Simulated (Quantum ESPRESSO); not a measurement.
# ZrO2: polar orthorhombic against fluorite under pressure

Which form of ZrO2 has the lower enthalpy, and does pressure change the order? Both are relaxed at the same set pressures.

Calculated with Quantum ESPRESSO 7.5, PBEsol, GBRV 1.5 ultrasoft potentials, cutoff 680 eV, Fermi–Dirac smearing 0.02 eV, k-mesh 5×6×6, no spin polarisation, no spin-orbit coupling.

The runs at 30 GPa are left out: their cell edges leave the smooth trend of the others, as when the structure changes.

The fluorite cell takes smearing 0.02 eV and a 9×9×9 mesh.

Near zero pressure the polar orthorhombic cell (Pca2_1, 12 atoms) is a = 5.2553 Å, b = 5.0494 Å, c = 5.0695 Å, α = 90.00°, β = 90.00°, γ = 90.00°; the fluorite cell (Fm-3m, 3 atoms) is a = 3.5804 Å, b = 3.5804 Å, c = 3.5804 Å, α = 60.00°, β = 60.00°, γ = 60.00°.

| P (GPa) | V, polar orthorhombic (Å³) | V, fluorite (Å³) | ΔE (meV) | ΔH = ΔE + PΔV (meV) |
| --- | --- | --- | --- | --- |
| −4 | 34.317 | 32.988 | 91.2 | 124.4 |
| 5 | 32.871 | 31.851 | 90.6 | 58.7 |
| 10 | 32.154 | 31.299 | 82.6 | 29.2 |
| 15 | 31.452 | 30.791 | 67.0 | 5.1 |
| 20 | 30.713 | 30.324 | 36.6 | −11.9 |

Values are for a formula unit, differences are fluorite less polar orthorhombic, and 1 GPa Å³ = 6.2415 meV. **Question.** Give ΔH at 0 GPa, a row left out above, and the pressure at which the two forms cross, if they do.

Least squares with ΔH = h0 + h1 P + h2 P² gives h0 = 92.9 meV, h1 = −7.48 meV/GPa and h2 = 0.111 meV/GPa². Since dH/dP = V, the slope should equal ΔV: −1.175 Å³ × 6.2415 = −7.33 meV/GPa at 0 GPa. At 0 GPa the fit gives 92.9 meV. The run itself gives 93.1 meV, so the estimate misses by 0.2 meV; the fitted rows themselves lie up to 0.6 meV off the law.

ΔH passes through zero at 16.4 GPa, above which the fluorite form is lower. This compares two forms alone, at zero temperature, without vibrations or barriers; other forms may lie lower. At this level the monoclinic form lies below both at 0 GPa.

Measured cost of this study's runs, whether or not they are used above (Quantum ESPRESSO's pw.x, PBEsol, ZrO2, cutoff 680.3 eV), on shared hosts:

| run | atoms | k-mesh | hardware | runs | wall time |
| --- | --- | --- | --- | --- | --- |
| cell relaxation | 12 | 5×6×6 | 4 MPI ranks of Arm Neoverse V2 | 1 | 3.6 min |
| cell relaxation and bands at fixed density | 12 | 5×6×6 | 4 MPI ranks of Arm Neoverse V2 | 3 | 4.2 to 23 min each |
| cell relaxation and bands at fixed density | 12 | 5×6×6 | 8 MPI ranks of Arm Neoverse V1 | 3 | 14 to 18 min each |
| cell relaxation | 3 | 9×9×9 | 4 MPI ranks of Arm Neoverse V2 | 1 | 7.8 s |
| cell relaxation, bands at fixed density and linear response | 3 | 9×9×9 | 4 MPI ranks of Arm Neoverse V2 | 6 | 36 to 49 s each |
| cell relaxation and bands at fixed density | 12 | 6×6×6 | 8 MPI ranks of Arm Neoverse V1 | 1 | 3.7 min |
